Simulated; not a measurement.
# Charge state +1 of Zn_Ga in GaN (P6_3mc), part 2 of 2

How does the lattice of GaN (P6_3mc) respond to Zn_Ga at charge +1, and which states lie at the filling edge? The model is a cell of 72 host atoms with 1 Ga taken out and 1 Zn put in.

Plane-wave PAW DFT, r2SCAN; relaxation and single points of a defect supercell at fixed charge in a uniform background.

So far: The starting structure; Relaxation, r2SCAN.

## 3. Single point on the relaxed structure

Level of this step: plane-wave PAW DFT, r2SCAN; single point of a charged defect supercell on the structure relaxed with r2SCAN; PAW set soft_1.

The relaxed structure is kept and the sampling changed to a 2×2×2 shifted mesh. This run also reports how far each state near the gap is spread.

The sampling is now a 2×2×2 shifted mesh.

Input file qp1.point/input.yaml:

```yaml
crystal:
  checkpoint: "../qp1.relax.run"
  host: checkpoint
total_charge: 1
basis:
  ecutwfc: 500
  xc_grid: 2
hamiltonian:
  xc: r2scan
  pseudopotentials: { kind: paw, paw: { folder: soft_1 } }
kpoints:
  mp_grid: { grid: [2, 2, 2], shift: [0.5, 0.5, 0.5] }
scf:
  occupations: { method: fermi_dirac, width: 0.01 }
  max_iter: 60
output:
  forces: true
  eigenvalues: true
  charged_corrections:
    epsilon: [5.83, 5.83, 6.02]
    static_epsilon: [10.1, 10.1, 11.19]
    defect_position: [0.444444, 0.555556, 0.499553]
  eigenstates: { localisation: true }
  populations: true
  band_densities: [{ bands: [v1, v1] }, { bands: [c1, c1] }]
  write_density: true
  write_potential: true
  volumetric_format: npy
checkpoint:
  read: "../qp1.relax.run"
  write: "../qp1.point.run"
  compress: false
  write_wavefunctions: false
  write_every: 100000
```

Run with:

```sh
$ dft run input.yaml --threads 4 --pin off --max-ram 15073MiB --backend cpu --events-out ev --progress --plain --runs-dir out
```

Numbers of over 12 decimals in the logs are rounded to 6 here.

Log:

```text
[...]
crystal.checkpoint: the structure is that of <dir>, a `relax` run, at its step 6: its result, under r2scan at a charge of 1 e; 72 atoms read, 0 with a starting moment; crystal.structure_sha256 for this input is
[...]
Crystal: 72 atoms, lattice volume = 818.845 Å³
Basis set: ecut = 500 eV, 20899 PW (Γ), exchange–correlation on 144×144×160 points (8 copies of the dense FFT grid, shifted against one another)
Bands: 395, of which v1, the nominal top of the filled ones, is band 323 counted from 1 (322 counted from 0)
Symmetry: 1 space group operations
[...]
k-points: 4 of 8 (time reversal used)
[...]
Stability of the state it starts from, as read at its close in the unpolarized treatment: not read negative (Ritz values of 1 − χ₀K, real part plus size of imaginary part, from 1.0 to 1.3, by its mixing steps under no symmetry)
[...]
SCF iter  10: F=-149892.124298 eV  HF=-149892.124298 eV  |F-HF|=3.78e-8  |Δ(HF+E_count)|=   6.49e-8  Δρ=4.13e-6  dr2=9.24e-8  dr2_τ=3.47e-9  ethr=1.55e-11  ⟨swp⟩=7.0  Hψ=10036  notcnv=0
SCF 1 converged in 10 iterations: F = -149892.124298 eV  dr2 = 9.24e-8
[...]
SCF converged after 10 iterations
Free energy (F): -149892.124298 eV
[...]
Internal energy: -149892.114122 eV  (E = F + TS)
E sigma→0 (E₀):  -149892.119210 eV
Entropy (-TS):   -0.010177 eV (-0.141 meV/atom)
Fermi energy:    9.272124 eV
[...]
--- Forces (eV/Å), atoms counted from 1 ---
  atom   1  Ga     0.02340210     0.01937448     0.00331095
  atom   2  Ga     0.26431258    -0.07054205     0.05307396
  [... 8 atoms left out ...]
  atom  11  N     -0.17029460     0.18371888     0.00607756
  [... 14 atoms left out ...]
  atom  26  Ga     0.27117736     0.12239925    -0.11335362
  [... 7 atoms left out ...]
  atom  34  Zn     0.22177949    -0.10472995    -0.14668644
  atom  35  N     -0.03642533     0.03025231     0.18009705
  [... 1 atom left out ...]
  atom  37  Ga    -0.16315380     0.09269168    -0.09024650
  [... 2 atoms left out ...]
  atom  40  N      0.22891681    -0.14727588     0.17756042
  atom  41  Ga    -0.18934553     0.00972158    -0.04345191
  [... 1 atom left out ...]
  atom  43  N     -0.22207565     0.02439232     0.00884090
  [... 1 atom left out ...]
  atom  45  Ga    -0.20977763     0.07335146    -0.06621346
  [... 12 atoms left out ...]
  atom  58  Ga     0.03652695    -0.28445590    -0.11586667
  [... 14 atoms left out ...]
  max |Σ_I F_I| component: 3.71e-3 eV/Å
[...]
F Makov-Payne    = n/a  (the rows are of the electrons' constant alone; dft place-levels tells what screens the charge)
[...]
--- Band table (eV) ---
[...]
[... further k-points left out ...]
--- Löwdin populations: 72 sites ---
  site symbol       q [e]
     0     Ga     12.1380
     1     Ga     12.1536
  [... 8 atoms left out ...]
    10      N      5.9092
  [... 14 atoms left out ...]
    25     Ga     12.1556
  [... 7 atoms left out ...]
    33     Zn     10.4507
    34      N      5.9110
  [... 1 atom left out ...]
    36     Ga     12.1559
  [... 2 atoms left out ...]
    39      N      5.9376
    40     Ga     12.1519
  [... 1 atom left out ...]
    42      N      5.9080
  [... 1 atom left out ...]
    44     Ga     12.1543
  [... 12 atoms left out ...]
    57     Ga     12.1556
  [... 14 atoms left out ...]
  spilling = 0.001907 (of n_electrons = 646.000000)
--- Band densities, each state counted as filled ---
  window                                       electrons  max residual (eV)  cut levels
  bands: [v1, v1]                               2.000000             9.4e-9           0
  bands: [c1, c1]                               2.000000             3.6e-5           0
```

Wall time 3.3 min (4 threads of Arm Neoverse V2, shared host); peak memory 7.2 GiB.

Under r2SCAN at a 2×2×2 shifted mesh the largest force component on this structure is 0.28 eV/Å, so it isn't at rest in these settings.

From eigenstates.tsv, first k-point; energies on the run's zero. The participation number counts the atoms that a state is spread over, of 72; bands count from 0.

```tsv
spin	band	energy (eV)	occupation	participation	largest share on	share
both	318	8.786	2.00	41.3	N63	0.04
both	319	8.850	2.00	43.7	N11	0.05
both	320	8.916	2.00	40.1	N11	0.05
both	321	8.940	2.00	34.0	N11	0.08
both	322	9.159	2.00	25.2	N40	0.13
both	323	9.259	1.57	19.3	N35	0.16
both	324	13.287	0.00	69.2	N24	0.02
both	325	14.079	0.00	60.2	N31	0.02
both	326	14.105	0.00	60.5	N36	0.03
both	327	14.398	0.00	67.8	Ga53	0.02
both	328	14.407	0.00	63.4	Ga6	0.02
```

Löwdin populations of the atoms near the centre, and their excess over far atoms of the same element, which can also hold differences between inequivalent host sites (the log counts sites from 0):

```tsv
atom	distance from the centre (Å)	electrons	excess
Zn34	0.03	10.451	-
N40	2.00	5.938	0.137
N35	2.00	5.911	0.110
N43	2.01	5.908	0.107
N11	2.01	5.909	0.108
Ga58	3.16	12.156	0.017
Ga26	3.16	12.156	0.018
Ga37	3.17	12.156	0.018
```

Electrostatic potential energy in the ac plane at fractional y = 0.556, through the centre, with atoms of Ga and N and Zn within 0.45 Å of it. With pseudopotentials it is smooth inside the atoms' cores, unlike the true potential.

Ten even steps from '0' (-37 eV) to '9' (38 eV), each cell a mean:
```
569975566569975566569975566
655555666655555666655555666
665566666665566666665566666
666666666666666666666666666
666666555666666555666666555
565566555565556555565566555
541025555541025555541025555
630015666630015666630015666
653246666653346666653246666
655556666665556666655556666
556765666531025666557755666
569985566510003666569985566
568975566520004666569975566
655555666653246666655555666
665566666666666666665566666
666666666666666666666666666
666666555666666555666666555
565566555565566555565566555
541025555541025555541025555
630015666630015666630015666
653246666653246666653246666
655556666655556666655556666
556755666556755666556755666
569985566569985566569985566
```
Columns run along a (9.5 Å; values clipped at the 3rd and 97th percentile), rows up along c (10.4 Å). Atoms in or near the plane, at fractional coordinates: Ga at (0.11, 0.50), N at (0.11, 0.19), Ga at (0.11, 0.00), N at (0.11, 0.69), Zn at (0.44, 0.50), N at (0.44, 0.19), Ga at (0.44, 0.00), N at (0.44, 0.69), Ga at (0.78, 0.50), N at (0.78, 0.19), Ga at (0.78, 0.00), N at (0.78, 0.69).

Valence density in the ac plane at fractional y = 0.556, through the centre, with atoms of Ga and N and Zn within 0.45 Å of it. It is the smooth field of the valence electrons, not physical close to the nuclei.

Values in e/Å³, 13 rows by 16 columns, each cell a mean:
```
 1  6  5  0  0  0  3  8  1  0  0  1  9  2  0  0
 0  0  0  0  0  0  0  0  0  0  0  0  0  0  0  0
 0  0  0  0  0  0  0  0  0  0  0  0  0  0  0  0
 1  2  2  1  0  0  2  3  1  0  0  1  3  1  0  0
 0  2  2  0  0  0  1  2  1  0  0  1  2  1  0  0
 0  2  2  0  0  0  1  2  0  0  0  1  2  1  0  0
 1 15 12  1  0  0  7 18  1  0  0  2 23  4  0  0
 0  1  1  0  0  0  0  1  0  0  0  0  1  0  0  0
 0  0  0  0  0  0  0  0  0  0  0  0  0  0  0  0
 0  1  1  0  0  0  1  1  0  0  0  1  1  1  0  0
 1  3  3  1  0  0  2  3  1  0  0  1  3  2  0  0
 0  1  1  0  0  0  1  1  0  0  0  0  1  1  0  0
 1 12  9  0  0  0  5 15  1  0  0  2 16  3  0  0
```
Columns run along a (9.5 Å), rows up along c (10.4 Å). Atoms in or near the plane, at fractional coordinates: Ga at (0.11, 0.50), N at (0.11, 0.19), Ga at (0.11, 0.00), N at (0.11, 0.69), Zn at (0.44, 0.50), N at (0.44, 0.19), Ga at (0.44, 0.00), N at (0.44, 0.69), Ga at (0.78, 0.50), N at (0.78, 0.19), Ga at (0.78, 0.00), N at (0.78, 0.69).

From the caveats of place-levels on the r2SCAN run of this state at a 2×2×2 shifted mesh, each cut to its opening words:

- charge +1: it parts from the run at its places by a charge that spreads by about 3.8 Å along one vector (1.8 Å or more is wide), by its potential at epsilon [5.83, 5.83, [...]
- charge +1: a band-filling correction moves a carrier to the host's band edge, which changes its energy by -0.181 eV
- charge +1: the host's ions (past the first shell or, of a walk that freed a part, those that it held) aren't shown at rest: they stand up to 0.023 Å off their sites, 0.13 [...]

## 4. Results

| Quantity | Value |
| --- | --- |
| charge | +1 |
| total moment | none, the run has no spin polarisation |
| energy gained in the first finished relaxation of this state as set up | 1.79 eV, from the randomly displaced start |
| largest displacement from the ideal sites | 0.06 Å |
| neighbours of Zn34 | N 1.98, N 2.00, N 2.00, N 2.03, Ga 3.16, Ga 3.16, Ga 3.16, Ga 3.16, Ga 3.17, Ga 3.18, Ga 3.18, Ga 3.18, Ga 3.18, Ga 3.18 Å |
| move of Zn34 off its site | 0.03 Å |
| states at the filling edge | filled in part |

At charge +1 the cell relaxes by 1.79 eV from its start (a figure that depends in part on that start) in its first finished relaxation; after the last one (r2SCAN) atoms stand up to 0.06 Å from the ideal sites. place-levels (r2SCAN) holds charge +1 at 0 μB (lowest) and 2 μB (0.04 eV over the lowest), and puts (+1/0) at -0.01 eV (with band filling) above the valence top, with a gap of 2.35 eV. The energy fell by 1.792 eV from the randomly displaced start; against the sites as typed, N35 ends farthest off, by 0.06 Å, once the mean shift is taken out. Against a neutral run at the same places, place-levels reads the difference in charge as wide (3.75 Å where it is widest against the cell, wide from 1.80 Å); the carrier so read can be that of either run. Under r2SCAN at a 2×2×2 shifted mesh, some levels at the filling edge are filled in part, under a smearing of 0.01 eV. Under r2SCAN at a 2×2×2 shifted mesh, the place-levels run that reads this state adds a band-filling term of -0.18 eV, which it does where it finds carriers beyond a band edge of the host. What this leaves open: r2SCAN makes the gap too small and tends to spread out bound carriers; force components of up to 0.28 eV/Å remain in a run at the final settings.

[Logs are printed without paths, hosts, clocks, repeated set-up lines and the standing remarks that a program may print on its own settings, such as how far it seeks lower states.]

[Hosts, paths, dates, database ids (printed as entryN), source tags and the programs' standing remarks are cut or masked in the printed files.]

[A defect's name tells the site on which it was built; relaxed atoms can leave that site.]

[For some hosts the program warned that the k-mesh of the response run may be too coarse for force constants and the static dielectric constant; such warnings are not shown here.]
